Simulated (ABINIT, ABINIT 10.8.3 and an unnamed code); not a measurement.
# LiCNO (R3m): one GW calculation in two programs

Aim: repeat a many-body step on LiCNO (R3m) in a second program.

Calculated with ABINIT 10.8.3 and the unnamed code; PBEsol and many-body steps on it, plane waves.

This is a report of a sequence of runs, with most program output left out.

### 1. Set-up

Symmetry: R3m, No. 160, trigonal system. Conventional cell: a = 3.288 Å, b = 3.288 Å, c = 14.286 Å, α = 90.00°, β = 90.00°, γ = 120.00°. Nearest to Li lie 3 N at 2.18 Å and 3 O at 2.28 Å. Nearest to C lie 1 N at 1.19 Å and 1 O at 1.23 Å. Nearest to N lie 1 C at 1.19 Å and 3 Li at 2.18 Å. Nearest to O lie 1 C at 1.23 Å and 3 Li at 2.28 Å. Farther neighbours and most contacts between anions are not listed.

The cell and positions are those that the Materials Project relaxed with its own functionals (PBE, PBE+U or r2SCAN), kept fixed.

### 2. Empty states on the mesh, 4×4×4 mesh, 150 bands

This step: ABINIT 10.8.3; DFT, PBEsol, plane waves, norm-conserving pseudopotentials.

The sums over transitions need many empty states on a uniform mesh; this step solves for them.

The input, run.abi:

```
acell 3*1.0 Angstrom
rprim 
  1.643988180588 0.949157018607 4.762053928800
  -1.643988180588 0.949157018607 4.762053928800
  0.000000000000 -1.898314037214 4.762053928800
ntypat 4
znucl 3 6 7 8
natom 4
typat 1 2 3 4
xred 
  0.005259000000 0.005259000000 0.005259000000
  0.497462000000 0.497462000000 0.497462000000
  0.413960000000 0.413960000000 0.413960000000
  0.583333333333 0.583333333333 0.583333333333
pp_dirpath "pseudos"
pseudos "Li.upf, C.upf, N.upf, O.upf"
ecut 37
ngkpt 4 4 4
nshiftk 1
shiftk 0 0 0
kptopt 1
chksymbreak 0
irdden 1
istwfk *1
nband 150
prtvol 0
optdriver 6
gwr_task "HDIAGO"
paral_kgb 0
occopt 1
indata_prefix "in"
outdata_prefix "out"
tmpdata_prefix "tmp"
```

Command:

```sh
> OMP_NUM_THREADS=1 mpirun -n 4 abinit run.abi > log
```

This step gave:

| Quantity | Value |
| --- | --- |
| gap | 4.664 eV |
| k of the valence top | 0.5, 0.5, 0.5 |
| k of the conduction bottom | 0, 0, 0 |
| least direct gap | 4.820 eV |
| k points computed | 13 |
| lowest point of the top converged band, above the valence top | 112.4387 eV |

On this mesh the gap is 4.664 eV.

The density comes from a self-consistent run that is not shown.

### 3. Screening, 4×4×4 mesh, 63 bands, screening to 141.5 eV

The RPA dielectric matrix is built and inverted for each q.

This step: RPA screening on PBEsol, plane waves, norm-conserving pseudopotentials.

Edit run.abi of step 2 so:

```diff
@@ -22,10 +22,11 @@
 chksymbreak 0
-irdden 1
 istwfk *1
-nband 150
-prtvol 0
-optdriver 6
-gwr_task "HDIAGO"
-paral_kgb 0
 occopt 1
+irdwfk 1
+optdriver 3
+nband 63
+ecuteps 5.2
+inclvkb 2
+awtr 1
+symchi 1
 indata_prefix "in"
```

Numbers from this step:

```
ε∞ with local fields, on this mesh, along the program's q direction : 2.390
the same without local fields                                       : 3.074
plasma frequency                                                    : 23.59 eV
plane waves in the screening matrix                                 : 159
```

Local fields lower ε∞ by 22 %.

### 4. ABINIT, norm-conserving, Godby-Needs plasmon pole

The self-energy is evaluated for the states that the input lists, and the levels follow from it, in one-shot runs by the linearised quasiparticle equation.

This step: G0W0 on PBEsol, plane waves, norm-conserving pseudopotentials.

Edit run.abi of step 3 so:

```diff
@@ -25,8 +25,17 @@
 irdwfk 1
-optdriver 3
+optdriver 4
 nband 63
+gwcalctyp 0
+ecutsigx 37
+symsigma 1
+nkptgw 2
+kptgw 
+  0.5000000000 0.5000000000 0.5000000000
+  0.0000000000 0.0000000000 0.0000000000
+bdgw 
+  8 12
+  8 12
 ecuteps 5.2
-inclvkb 2
-awtr 1
-symchi 1
+irdscr 1
+ppmodel 1
 indata_prefix "in"
```

This step gave:

```
G0W0 gap on the points computed              : 7.32 eV
starting gap on the mesh                     : 4.664 eV
k of the valence top                         : 0.5, 0.5, 0.5
k of the conduction bottom                   : 0, 0, 0
Z at the valence top                         : 0.814
Z at the conduction bottom                   : 0.866
least direct G0W0 gap on the computed points : 7.515 eV
```

The gap on the mesh goes from 4.66 eV to 7.32 eV, a correction of +2.66 eV.

### 5. Screening, 4×4×4 mesh, 63 bands, screening to 141.5 eV

This step: RPA screening on PBEsol, plane waves, norm-conserving pseudopotentials.

Edit run.abi of step 4 so:

```diff
@@ -25,17 +25,14 @@
 irdwfk 1
-optdriver 4
+optdriver 3
 nband 63
-gwcalctyp 0
-ecutsigx 37
-symsigma 1
-nkptgw 2
-kptgw 
-  0.5000000000 0.5000000000 0.5000000000
-  0.0000000000 0.0000000000 0.0000000000
-bdgw 
-  8 12
-  8 12
 ecuteps 5.2
-irdscr 1
-ppmodel 1
+inclvkb 2
+awtr 1
+symchi 1
+gwcalctyp 2
+nfreqre 16
+freqremax 40 eV
+nfreqim 8
+spmeth 1
+nomegasf 120
 indata_prefix "in"
```

Numbers from this step:

```
ε∞ with local fields, on this mesh, along the program's q direction : 2.393
the same without local fields                                       : 3.080
plasma frequency                                                    : 23.59 eV
plane waves in the screening matrix                                 : 159
```

### 6. ABINIT, norm-conserving, contour deformation

This step: G0W0 on PBEsol, plane waves, norm-conserving pseudopotentials.

Edit run.abi of step 5 so:

```diff
@@ -25,14 +25,16 @@
 irdwfk 1
-optdriver 3
+optdriver 4
 nband 63
+gwcalctyp 2
+ecutsigx 37
+symsigma 1
+nkptgw 2
+kptgw 
+  0.5000000000 0.5000000000 0.5000000000
+  0.0000000000 0.0000000000 0.0000000000
+bdgw 
+  8 12
+  8 12
 ecuteps 5.2
-inclvkb 2
-awtr 1
-symchi 1
-gwcalctyp 2
-nfreqre 16
-freqremax 40 eV
-nfreqim 8
-spmeth 1
-nomegasf 120
+irdscr 1
 indata_prefix "in"
```

This step gave:

- G0W0 gap on the points computed: 7.338 eV
- starting gap on the mesh: 4.664 eV
- k of the valence top: 0.5, 0.5, 0.5
- k of the conduction bottom: 0, 0, 0
- Z at the valence top: 0.806
- Z at the conduction bottom: 0.861
- least direct G0W0 gap on the computed points: 7.531 eV

Against G0W0 in ABINIT (4×4×4 mesh, 63 bands, screening to 141.5 eV, Godby-Needs plasmon pole), the gap moves by +0.018 eV.

### 7. The unnamed code, norm-conserving, Godby-Needs plasmon pole

This step: unnamed code; G0W0 on PBEsol, plane waves, norm-conserving pseudopotentials.

Now the one-shot GW correction: screening in the RPA, then the self-energy of the levels asked for.

The input, input.yaml:

```yaml
crystal:
  lattice:
    - [1.6439881806, 0.9491570186, 4.7620539288]
    - [-1.6439881806, 0.9491570186, 4.7620539288]
    - [0.0, -1.8983140372, 4.7620539288]
  atoms:
    - { symbol: Li, position: [0.005259, 0.005259, 0.005259] }
    - { symbol: C, position: [0.497462, 0.497462, 0.497462] }
    - { symbol: "N", position: [0.41396, 0.41396, 0.41396] }
    - { symbol: O, position: [0.5833333333, 0.5833333333, 0.5833333333] }
kpoints:
  mp_grid: { grid: [4, 4, 4] }
hamiltonian:
  xc: pbesol
  pseudopotentials: { kind: nc, accuracy: standard }
scf:
  occupations: { method: fixed }
gw:
  n_empty_bands: 54
  ecut_chi: 141.5
  qp_bands: [v2, c2]
  qp_kpoints: [[0.5, 0.5, 0.5], [0.0, 0.0, 0.0]]
  screening: { model: godby_needs }
  pair_densities: pseudo
  plasmon_pole_fit_frequency: 23.594
basis:
  ecutwfc: 1006.82
```

Command:

```sh
> dft run input.yaml --threads 4 --pin off --max-ram 7372MiB --backend cpu --events-out ev --progress --plain --runs-dir out
```

Run time: 7.1 s. Hardware: 4 threads; peak memory 0.54 GiB.

Numbers from this step:

* G0W0 gap on the points computed: 7.412 eV
* starting gap on the mesh: 4.664 eV
* Z at the valence top: 0.8133
* Z at the conduction bottom: 0.8664
* k of the valence top: -0.5, -0.5, -0.5
* k of the conduction bottom: 0, 0, 0
* gap by the linearised equation: 7.429 eV

Against G0W0 in ABINIT (4×4×4 mesh, 63 bands, screening to 141.5 eV, Godby-Needs plasmon pole), the gap moves by +0.092 eV.

### 8. The unnamed code, PAW, contour deformation

This step: G0W0 on PBEsol, plane waves, PAW.

Edit input.yaml of step 7 so:

```diff
@@ -14,3 +14,2 @@
   xc: pbesol
-  pseudopotentials: { kind: nc, accuracy: standard }
 scf:
@@ -22,6 +21,2 @@
   qp_kpoints: [[0.5, 0.5, 0.5], [0.0, 0.0, 0.0]]
-  screening: { model: godby_needs }
-  pair_densities: pseudo
-  plasmon_pole_fit_frequency: 23.594
-basis:
-  ecutwfc: 1006.82
+  screening: { model: contour_deformation }
```

Wall time 4.2 s (4 threads); peak memory 0.41 GiB; 14 s of CPU time.

This step gave:

| Quantity | Value |
| --- | --- |
| G0W0 gap on the points computed | 7.428 eV |
| starting gap on the mesh | 4.647 eV |
| Z at the valence top | 0.8063 |
| Z at the conduction bottom | 0.8621 |
| k of the valence top | -0.5, -0.5, -0.5 |
| k of the conduction bottom | 0, 0, 0 |
| gap by the linearised equation | 7.453 eV |

Against G0W0 in ABINIT (4×4×4 mesh, 63 bands, screening to 141.5 eV, contour deformation), the gap moves by +0.090 eV.

### 9. The unnamed code, norm-conserving, contour deformation

This step: G0W0 on PBEsol, plane waves, norm-conserving pseudopotentials.

Edit input.yaml of step 8 so:

```diff
@@ -14,2 +14,3 @@
   xc: pbesol
+  pseudopotentials: { kind: nc, accuracy: standard }
 scf:
@@ -22 +23,4 @@
   screening: { model: contour_deformation }
+  pair_densities: pseudo
+basis:
+  ecutwfc: 1006.82
```

Wall time 7.8 s (4 threads); peak memory 0.54 GiB.

Numbers from this step:

| Property | Result |
| --- | --- |
| G0W0 gap on the points computed | 7.427 eV |
| starting gap on the mesh | 4.664 eV |
| k of the valence top | -0.5, -0.5, -0.5 |
| k of the conduction bottom | 0, 0, 0 |
| gap by the linearised equation | 7.452 eV |

Against G0W0 in ABINIT (4×4×4 mesh, 63 bands, screening to 141.5 eV, contour deformation), the gap moves by +0.089 eV.

### 10. The runs together

Times are wall times on the hardware named with each run, good to a factor of about two.

| run | mesh | bands | screening cutoff (eV) | DFT gap (eV) | gap on the mesh (eV) | direct (eV) | ε∞ used | time |
| --- | --- | --- | --- | --- | --- | --- | --- | --- |
| ABINIT, norm-conserving, Godby-Needs plasmon pole | 4×4×4 | 63 | 141.5 | 4.664 | 7.320 | 7.515 | 2.39 | - |
| ABINIT, norm-conserving, contour deformation | 4×4×4 | 63 | 141.5 | 4.664 | 7.338 | 7.531 | 2.39 | - |
| unnamed code, norm-conserving, Godby-Needs plasmon pole | 4×4×4 | 63 | 141.5 | 4.664 | 7.412 | - | 2.40 | 7.1 s |
| unnamed code, PAW, contour deformation | 4×4×4 | 63 | 141.5 | 4.647 | 7.428 | - | 2.41 | 4.2 s |
| unnamed code, norm-conserving, contour deformation | 4×4×4 | 63 | 141.5 | 4.664 | 7.427 | - | 2.40 | 7.8 s |

### 11. Results

| Quantity | Value |
| --- | --- |
| ABINIT, norm-conserving, Godby-Needs plasmon pole | 7.320 eV |
| ABINIT, norm-conserving, contour deformation | 7.338 eV |
| unnamed code, norm-conserving, Godby-Needs plasmon pole | 7.412 eV |
| unnamed code, PAW, contour deformation | 7.428 eV |
| unnamed code, norm-conserving, contour deformation | 7.427 eV |
| known limits | not at the basis limit |

unnamed code, norm-conserving, Godby-Needs plasmon pole lies +0.092 eV from ABINIT, norm-conserving, Godby-Needs plasmon pole; the starts differ by −0.0004 eV and the shifts by +0.093 eV. The unnamed code solves the quasiparticle equation for its root while ABINIT linearises it; linearised, the unnamed code gives 7.429 eV, +0.109 eV from ABINIT. The unnamed code, PAW, contour deformation lies +0.090 eV from ABINIT, norm-conserving, contour deformation; the starts differ by −0.017 eV and the shifts by +0.107 eV. The unnamed code solves the quasiparticle equation for its root while ABINIT linearises it; linearised, the unnamed code gives 7.453 eV, +0.115 eV from ABINIT. The unnamed code, norm-conserving, contour deformation lies +0.089 eV from ABINIT, norm-conserving, contour deformation; the starts differ by −0.0004 eV and the shifts by +0.089 eV. The unnamed code solves the quasiparticle equation for its root while ABINIT linearises it; linearised, the unnamed code gives 7.452 eV, +0.114 eV from ABINIT. Rows with PAW differ in potentials and in the treatment of core-valence exchange; only pairs with norm-conserving files and the same frequency model test the programs themselves. The unnamed code builds its density on the GW mesh itself and its time holds the whole chain; ABINIT read a density from a denser mesh. Bands and cutoff are finite, so the gap is not at the basis limit. The miss can reach some tenths of an eV and take either sign; the mesh is an error of its own. In the G0W0 runs levels were corrected at 2 k points alone, so a gap called «on the mesh» is the least over those, and an edge elsewhere would be missed.

[Paths, hosts, dates, memory and timing lines, banners, echoed tables and standing remarks are left out of the program output.]

[Logs are printed without paths, hosts, clocks, repeated set-up lines and the standing remarks that a program may print on its own settings, such as how far it seeks lower states.]

[Runs of the session that timed out or met a known fault of the program may be left out.]

[Hosts, paths, dates, database ids (printed as entryN), source tags and the programs' standing remarks are cut or masked in the printed files.]

[G0W0 gaps are taken among the corrected bands and points alone; a level outside them can change the order at an edge.]

[Where the unnamed code stands beside ABINIT at settings called matched, ABINIT's density can come from a denser mesh and the files from another edition; pairs whose starting gaps differed by over 0.03 eV were left out, so agreement reads better than it is.]
